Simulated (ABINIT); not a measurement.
# Quasiparticle gap of BeSe (F-43m) in ABINIT, part 3 of 3

Aim: the G0W0 gap of BeSe (F-43m) on PBE, step by step.

ABINIT 10.8.3; PBE and many-body steps on it, plane waves. Known limits of the many-body steps: not at the basis limit; no spin-orbit coupling; coarse k mesh.

So far. Step 3 (Bands along the symmetry lines): The gap is 2.536 eV, as in the run before at this level. Step 4 (Empty states on the mesh, 4×4×4 mesh, 48 bands): On this mesh the gap is 2.536 eV.

The database entry behind the starting cell differs from later determinations by our own check (about 1.3 % short), so it need not match the best structure at ambient conditions.

**5. Screening, 4×4×4 mesh, 44 bands, screening to 106.1 eV**

The RPA dielectric matrix is built and inverted for each q.

This step: RPA screening on PBE, plane waves, norm-conserving pseudopotentials.

run.abi reads:

```
acell 3*1.0 Angstrom
rprim 
  0.000000000000 2.535000000000 2.535000000000
  2.535000000000 -0.000000000000 2.535000000000
  2.535000000000 2.535000000000 -0.000000000000
ntypat 2
znucl 4 34
natom 2
typat 1 2
xred 
  0.000000000000 0.000000000000 0.000000000000
  0.250000000000 0.250000000000 0.250000000000
pp_dirpath "pseudos"
pseudos "Be.upf, Se.upf"
ecut 49
ngkpt 4 4 4
nshiftk 1
shiftk 0 0 0
kptopt 1
chksymbreak 0
istwfk *1
occopt 1
irdwfk 1
optdriver 3
nband 44
ecuteps 3.9
inclvkb 2
awtr 1
symchi 1
indata_prefix "in"
outdata_prefix "out"
tmpdata_prefix "tmp"
```

On the command line:

```bash
$ OMP_NUM_THREADS=1 mpirun -n 4 abinit run.abi > log
```

Numbers of over 12 decimals in the logs are rounded to 6 here.

The log of the run:

```text
.Version 10.8.3 of ABINIT. v10.8.2 released Aug 2026.

 Symmetries : space group F-4 3 m (#216); Bravais cF (face-center cubic)
[... echo of the input left out ...]
== DATASET  1 ==================================================================
-   mpi_nproc: 4, omp_nthreads: 1 (-1 if OMP is not activated)

--- !DatasetInfo
iteration_state: {dtset: 1, }
dimensions: {natom: 2, nkpt: 8, mband: 44, nsppol: 1, nspinor: 1, nspden: 1, mpw: 3647, }
cutoff_energies: {ecut:  49.0, pawecutdg:  -1.0, }
electrons: {nelect:   2.80000000E+01, charge:   0.00000000E+00, occopt:   1.00000000E+00, tsmear:   1.00000000E-02, }

 SCREENING: Calculation of the susceptibility and dielectric matrices

 Based on a program developped by R.W. Godby, V. Olevano, G. Onida, and L. Reining.
 Incorporated in ABINIT by V. Olevano, G.-M. Rignanese, and M. Torrent.
.Using double precision arithmetic ; gwpc =  8

[... cell and pseudopotentials left out ...]
--------------------------------------------------------------------------------

 ==== K-mesh for the wavefunctions ====
 Number of points in the irreducible wedge :     8
[... list of points left out ...]
 Together with 24 symmetry operations and time-reversal symmetry
 yields    64 points in the full Brillouin Zone.

 ==== Q-mesh for the screening function ====
 Number of points in the irreducible wedge :     8
[... list of points left out ...]
 Together with 24 symmetry operations and time-reversal symmetry
 yields    64 points in the full Brillouin Zone.

 setmesh: FFT mesh size selected  =    27x   27x   27
          total number of points  =        19683

 vcoul_init : cutoff-mode = AUXILIARY_FUNCTION
 q-points for optical limit:   1
     1)      0.000010    0.000020    0.000030

- screening: taking advantage of time-reversal symmetry
- Maximum band index for partially occupied states nbvw = 14
- Remaining bands to be divided among processors   nbcw = 30
- Number of bands treated by each node ~7

 Number of electrons calculated from density =   28.0000; Expected =   28.0000
 average of density, n =  0.127350
 r_s =    1.2330
 omega_plasma =   34.4234 [eV]

 calculating chi0 at frequencies [eV] :
  1    0.000000E+00    0.000000E+00
  2    0.000000E+00    3.442345E+01

--------------------------------------------------------------------------------
  q-point number  1        q = ( 0.000000, 0.000000, 0.000000) [r.l.u.]
--------------------------------------------------------------------------------
[... chi0 elements left out ...]
 For q-point:  0.000010 0.000020 0.000030
  dielectric constant =   6.9439
  dielectric constant without local fields =   7.9425

  Average fulfillment of the sum rule on Im[epsilon] for q-point    1 :     27.56  [%]
[... wings left out ...]
  q-point number  2        q = ( 0.250000, 0.000000, 0.000000) [r.l.u.]
--------------------------------------------------------------------------------
[... chi0 elements left out ...]
  Average fulfillment of the sum rule on Im[epsilon] for q-point    2 :     34.37  [%]

 [... 6 further q-points ...]
```

Run time: 12 s. Hardware: 4 MPI ranks of Intel Xeon Platinum 8259CL at 2.50GHz (Skylake/Cascade Lake), shared host; peak memory 0.59 GiB.

Numbers from this step:

| Quantity | Value |
| --- | --- |
| ε∞ with local fields, on this mesh, along the program's q direction | 6.944 |
| the same without local fields | 7.942 |
| plasma frequency | 34.42 eV |
| plane waves in the screening matrix | 65 |

Local fields lower ε∞ by 13 %. On a Γ-centred mesh this coarse the value itself is usually too large, while a short band sum pulls it down.

**6. Self-energy, 4×4×4 mesh, 44 bands, screening to 106.1 eV**

The self-energy is evaluated for the states that the input lists, and the levels follow from it, in one-shot runs by the linearised quasiparticle equation.

This step: G0W0 on PBE, plane waves, norm-conserving pseudopotentials.

run.abi: that of step 5 with these lines changed.

```diff
@@ -23,8 +23,17 @@
 irdwfk 1
-optdriver 3
+optdriver 4
 nband 44
+gwcalctyp 0
+ecutsigx 49
+symsigma 1
+nkptgw 2
+kptgw 
+  0.0000000000 0.0000000000 0.0000000000
+  0.5000000000 0.5000000000 0.0000000000
+bdgw 
+  12 18
+  13 16
 ecuteps 3.9
-inclvkb 2
-awtr 1
-symchi 1
+irdscr 1
+ppmodel 1
 indata_prefix "in"
```

The log of the run:

```text
.Version 10.8.3 of ABINIT. v10.8.2 released Aug 2026.

 Symmetries : space group F-4 3 m (#216); Bravais cF (face-center cubic)
[... echo of the input left out ...]
== DATASET  1 ==================================================================
-   mpi_nproc: 4, omp_nthreads: 1 (-1 if OMP is not activated)

--- !DatasetInfo
iteration_state: {dtset: 1, }
dimensions: {natom: 2, nkpt: 8, mband: 44, nsppol: 1, nspinor: 1, nspden: 1, mpw: 3647, }
cutoff_energies: {ecut:  49.0, pawecutdg:  -1.0, }
electrons: {nelect:   2.80000000E+01, charge:   0.00000000E+00, occopt:   1.00000000E+00, tsmear:   1.00000000E-02, }

 SIGMA: Calculation of the GW corrections

 Based on a program developped by R.W. Godby, V. Olevano, G. Onida, and L. Reining.
 Incorporated in ABINIT by V. Olevano, G.-M. Rignanese, and M. Torrent.
.Using double precision arithmetic ; gwpc =  8

[... cell and pseudopotentials left out ...]
--------------------------------------------------------------------------------

 ==== K-mesh for the wavefunctions ====
 Number of points in the irreducible wedge :     8
[... list of points left out ...]
 Together with 24 symmetry operations and time-reversal symmetry
 yields    64 points in the full Brillouin Zone.

 ==== Q-mesh for screening function ====
 Number of points in the irreducible wedge :     8
[... list of points left out ...]
 Together with 24 symmetry operations and time-reversal symmetry
 yields    64 points in the full Brillouin Zone.

 vcoul_init : cutoff-mode = AUXILIARY_FUNCTION
 q-points for optical limit:   1
     1)      0.000010    0.000020    0.000030
 setmesh: FFT mesh size selected  =    45x   45x   45
          total number of points  =        91125

 Number of electrons calculated from density =   28.0000; Expected =   28.0000
 average of density, n =  0.127350
 r_s =    1.2330
 omega_plasma =   34.4234 [eV]

 === KS Band Gaps ===
  >>>> For spin  1
   Minimum direct gap =   4.6979 [eV], located at k-point      :   0.0000  0.0000  0.0000
   Fundamental gap    =   2.5357 [eV], Top of valence bands at :   0.0000  0.0000  0.0000
                                       Bottom of conduction at :   0.5000  0.5000  0.0000
 SIGMA fundamental parameters:
 PLASMON POLE MODEL  1
 number of plane-waves for SigmaX                 3647
 number of plane-waves for SigmaC and W             65
 number of plane-waves for wavefunctions          3647
 number of bands                                    44
 number of independent spin polarizations            1
 number of spinorial components                      1
 number of k-points in IBZ                           8
 number of q-points in IBZ                           8
 number of symmetry operations                      24
 number of k-points in BZ                           64
 number of q-points in BZ                           64
 number of frequencies for dSigma/dE                 9
 frequency step for dSigma/dE [eV]                0.25
 number of omega for Sigma on real axis              0
 max omega for Sigma on real axis  [eV]           0.00
 zcut for avoiding poles [eV]                     0.10

 EPSILON^-1 parameters (SCR file):
 dimension of the eps^-1 matrix on file             65
 dimension of the eps^-1 matrix used                65
 number of plane-waves for wavefunctions          3647
 number of bands                                    44
 number of q-points in IBZ                           8
 number of frequencies                               2
 number of real frequencies                          1
 number of imag frequencies                          1

 matrix elements of self-energy operator (all in [eV])

 Perturbative Calculation

--- !SelfEnergy_ee
iteration_state: {dtset: 1, }
kpoint     : [   0.000,    0.000,    0.000, ]
spin       : 1
KS_gap     :    4.698
QP_gap     :    5.793
Delta_QP_KS:    1.095
data: !SigmaeeData |
     Band     E0 <VxcDFT>   SigX SigC(E0)      Z dSigC/dE  Sig(E)    E-E0       E
       12   5.164 -14.912 -17.338   1.993   0.815  -0.228 -15.265  -0.353   4.811
       13   5.164 -14.912 -17.338   1.993   0.815  -0.228 -15.265  -0.353   4.811
       14   5.164 -14.912 -17.338   1.993   0.815  -0.228 -15.265  -0.353   4.811
       15   9.862 -12.620  -7.711  -4.006   0.822  -0.216 -11.878   0.742  10.604
       16  10.184 -11.073  -5.992  -3.966   0.818  -0.223 -10.161   0.912  11.096
       17  10.185 -11.073  -5.992  -3.966   0.818  -0.223 -10.161   0.912  11.096
       18  10.185 -11.073  -5.992  -3.966   0.818  -0.223 -10.161   0.912  11.096

--- !SelfEnergy_ee
iteration_state: {dtset: 1, }
kpoint     : [   0.500,    0.500,    0.000, ]
spin       : 1
KS_gap     :    5.348
QP_gap     :    6.466
Delta_QP_KS:    1.119
data: !SigmaeeData |
     Band     E0 <VxcDFT>   SigX SigC(E0)      Z dSigC/dE  Sig(E)    E-E0       E
       13   2.353 -13.198 -16.583   2.538   0.801  -0.249 -13.876  -0.678   1.674
       14   2.353 -13.198 -16.583   2.538   0.801  -0.249 -13.876  -0.678   1.674
       15   7.700  -9.561  -5.427  -3.604   0.830  -0.204  -9.120   0.441   8.141
       16   9.360 -10.469  -5.937  -3.735   0.824  -0.213  -9.812   0.657  10.017

== END DATASET(S) ==============================================================
================================================================================

 -outvars: echo values of variables after computation  --------
           etotal      0.0000000000E+00
            nband          44
             nkpt           8
          spgroup         216
 [... the other variables as echoed above ...]

 Calculation completed.
```

It took 4.9 s on 4 MPI ranks; peak memory 0.63 GiB.

Numbers from this step:

```
G0W0 gap on the points computed              : 3.33 eV
starting gap on the mesh                     : 2.536 eV
k of the valence top                         : 0, 0, 0
k of the conduction bottom                   : 0.5, 0.5, 0
Z at the valence top                         : 0.815
Z at the conduction bottom                   : 0.83
least direct G0W0 gap on the computed points : 5.793 eV
```

The gap on the mesh goes from 2.54 eV to 3.33 eV, a correction of +0.79 eV.

Limits: finite bands, cutoff and mesh; no spin-orbit coupling; coarse k mesh. v1 is the top filled band, c1 the lowest empty one. The levels before and after the correction (eV, zero at the valence-band top of each column):

|  | conduction bottom | valence top |
| --- | --- | --- |
| Kohn-Sham | 2.54 | 0.00 |
| G0W0 | 3.33 | 0.00 |

|  | level | energy (eV) |
| --- | --- | --- |
| Kohn-Sham | Γ v3-v1 | 0.000 |
| Kohn-Sham | Γ c1 | 4.698 |
| Kohn-Sham | Γ c2-c4 | 5.020 |
| Kohn-Sham | (0.5 0.5 0) v2-v1 | -2.812 |
| Kohn-Sham | (0.5 0.5 0) c1 | 2.536 |
| Kohn-Sham | (0.5 0.5 0) c2 | 4.195 |
| G0W0 | Γ v3-v1 | 0.000 |
| G0W0 | Γ c1 | 5.793 |
| G0W0 | Γ c2-c4 | 6.285 |
| G0W0 | (0.5 0.5 0) v2-v1 | -3.137 |
| G0W0 | (0.5 0.5 0) c1 | 3.330 |
| G0W0 | (0.5 0.5 0) c2 | 5.206 |

**7. Where the time went**

Times are wall times on 4 MPI ranks of Intel Xeon Platinum 8259CL at 2.50GHz (Skylake/Cascade Lake), shared host, good to a factor of about two.

| step | time | share | memory (GiB) |
| --- | --- | --- | --- |
| ground state | 29 s | 36 % | 0.37 |
| bands along the symmetry lines | 22 s | 27 % | 0.35 |
| empty states on the mesh | 12 s | 15 % | 0.32 |
| screening | 12 s | 15 % | 0.59 |
| self-energy | 4.9 s | 6 % | 0.63 |

**8. Summary of results**

```
PBE gap              : 2.54 eV, indirect
G0W0 gap on the mesh : 3.33 eV
GW settings          : 4×4×4 mesh, 44 bands, screening to 106.1 eV, Godby-Needs plasmon pole
known limits         : not at the basis limit; no spin-orbit coupling; coarse k mesh
```

G0W0 moves the gap on the mesh from 2.54 eV to 3.33 eV (+0.79 eV), with Z of 0.81 and 0.83 at the edges. Local fields lower the RPA ε∞ on this mesh from 7.94 to 6.94; a Γ-centred mesh this coarse tends to raise both, most where the direct gap is narrow, while a short band sum lowers them. Only 2 of the mesh's irreducible points were corrected, so a valley elsewhere could overtake. Bands and cutoff are finite, so the gap is not at the basis limit. The miss can reach some tenths of an eV and take either sign; the mesh is an error of its own. In the G0W0 run levels were corrected at 2 k points alone, so a gap called «on the mesh» is the least over those, and an edge elsewhere would be missed. The 4×4×4 mesh is coarse for this cell, which bears on the long-range parts of exchange and screening. The many-body steps are scalar-relativistic: spin-orbit coupling is not in them.

[Paths, hosts, dates, memory and timing lines, banners, echoed tables and standing remarks are left out of the program output.]

[Logs are printed without paths, hosts, clocks, repeated set-up lines and the standing remarks that a program may print on its own settings, such as how far it seeks lower states.]

[Runs of the session that timed out or met a known fault of the program may be left out.]

[Hosts, paths, dates, database ids (printed as entryN), source tags and the programs' standing remarks are cut or masked in the printed files.]

[G0W0 gaps are taken among the corrected bands and points alone; a level outside them can change the order at an edge.]

[Where the unnamed code stands beside ABINIT at settings called matched, ABINIT's density can come from a denser mesh and the files from another edition; pairs whose starting gaps differed by over 0.03 eV were left out, so agreement reads better than it is.]
